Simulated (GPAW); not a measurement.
Consider LiTiO2 (R3m).

```cif
data_structure
_symmetry_space_group_name_H-M 'P 1'
_symmetry_Int_Tables_number 1
_cell_length_a 5.4908
_cell_length_b 5.4908
_cell_length_c 5.4908
_cell_angle_alpha 30.813
_cell_angle_beta 30.813
_cell_angle_gamma 30.813
_cell_volume 38.52
loop_
_atom_site_label
_atom_site_type_symbol
_atom_site_fract_x
_atom_site_fract_y
_atom_site_fract_z
_atom_site_occupancy
Ti1 Ti 0.00126 0.00126 0.00126 1
O2 O 0.41145 0.41145 0.41145 1
O3 O 0.59265 0.59265 0.59265 1
Li4 Li 0.82798 0.82798 0.82798 1
```

Absorber: atom 3, with 3 Ti at 2.06 Å and 3 Li at 2.28 Å (distorted trigonal prismatic, site symmetry 3m). Method: GPAW, LDA, excited-electron core hole (neutral cell), 28-atom cell with 6.9 Å between holes, 4×4×4 k points, dipole transitions, Gaussian full width 0.9 eV up to 4 eV, rising linearly to 3.5 eV at 25 eV.

Predict the near-edge structure at the O K edge.

Main maxima up to 24 eV above the zero (height): 0.8 eV (1.12), 3.0 eV (2.31), 5.1 eV (1.85), 9.4 eV (2.08) and 23.2 eV (0.71). A K edge sees empty p states; the first features are O p mixed into the empty d states of the Ti neighbours, and the broad ones above probably into the cations' higher empty bands. The total-energy difference is 534.87 eV. One term is added: -8.83 eV, since the hole is spin-paired here and a spin-polarised one costs that much less in the free atom (computed apart). The photon energy is then 526.04 eV. The functional leaves an error in such absolute values: in the free atom LDA prices this hole 4.1 eV below PBE (computed apart), and PBE is itself good to a few eV.

The O K spectrum (energy from the lowest empty level; intensity scaled to a mean of 1 over the first 20 eV; polarised curves are means over the symmetry-equivalent atoms):

```tsv
E (eV)	isotropic	ε ⊥ c	ε ∥ c
-2.00	0.00	0.00	0.00
-1.25	0.00	0.00	0.00
-0.50	0.13	0.13	0.13
0.25	0.89	0.80	1.06
1.00	1.11	1.09	1.15
1.75	1.00	1.28	0.46
2.50	1.61	1.98	0.86
3.25	1.97	2.02	1.86
4.00	0.70	0.53	1.04
4.75	1.56	1.41	1.88
5.50	1.49	1.31	1.84
6.25	0.59	0.50	0.78
7.00	0.77	0.75	0.82
7.75	1.11	1.14	1.05
8.50	1.50	1.55	1.42
9.25	2.07	2.22	1.76
10.00	1.74	1.84	1.52
10.75	1.37	1.30	1.50
11.50	1.35	1.23	1.59
12.25	1.14	1.03	1.37
13.00	0.92	0.84	1.10
13.75	0.67	0.63	0.76
14.50	0.44	0.44	0.45
15.25	0.31	0.33	0.26
16.00	0.27	0.32	0.17
16.75	0.32	0.40	0.16
17.50	0.42	0.53	0.21
18.25	0.48	0.58	0.29
19.00	0.49	0.56	0.36
19.75	0.49	0.54	0.40
20.50	0.52	0.56	0.44
21.25	0.58	0.62	0.50
22.00	0.66	0.68	0.61
22.75	0.71	0.70	0.72
23.50	0.71	0.66	0.81
24.25	0.68	0.60	0.85
25.00	0.65	0.56	0.85
25.75	0.64	0.55	0.83
26.50	0.67	0.59	0.83
27.25	0.76	0.70	0.89
28.00	0.93	0.88	1.02
28.75	1.16	1.15	1.18
29.50	1.42	1.47	1.31
30.25	1.64	1.77	1.37
31.00	1.76	1.95	1.37
31.75	1.77	1.98	1.35
```

The primitive cell holds an odd number of electrons, so a spin-paired run has to come out metallic; that is right for a metal, but some such compounds are magnetic or distorted insulators. The crystal has 2 inequivalent O sites and not all are shown here, while a measurement adds them all. The mesh is coarse (0.26 Å⁻¹ between points), so small maxima may be mesh ripples. The structure is a computed Materials Project entry and may be a hypothetical form.

Measured cost of the runs behind these results (GPAW, LDA, LiTiO2, cutoff 500 eV), all on 4 MPI ranks of Arm Neoverse V2, shared host:

| run | atoms | k-mesh | spectrum's k-mesh | empty bands | core hole | wall time |
| --- | --- | --- | --- | --- | --- | --- |
| SCF | 4 | 10×10×10 | – | – | – | 65 s |
| core-level spectrum | 28 | 3×3×3 | 4×4×4 | 198 | XCH | 12 min |

[Banner, clock and machine lines of the logs are left out without a mark of their own.]

[Logs are printed without paths, hosts, clocks, repeated set-up lines and the standing remarks that a program may print on its own settings, such as how far it seeks lower states.]

[Hosts, paths, dates, database ids (printed as entryN), source tags and the programs' standing remarks are cut or masked in the printed files.]

[Lists of maxima count a maximum above −3 eV only where it reaches 4 % of the highest in the window and stands out from its surroundings by 2 % of it (1.5 % where it reaches 55 %); shoulders and weaker maxima are passed over, and of the rest the first, up to two pre-edge ones and the few strongest are named.]
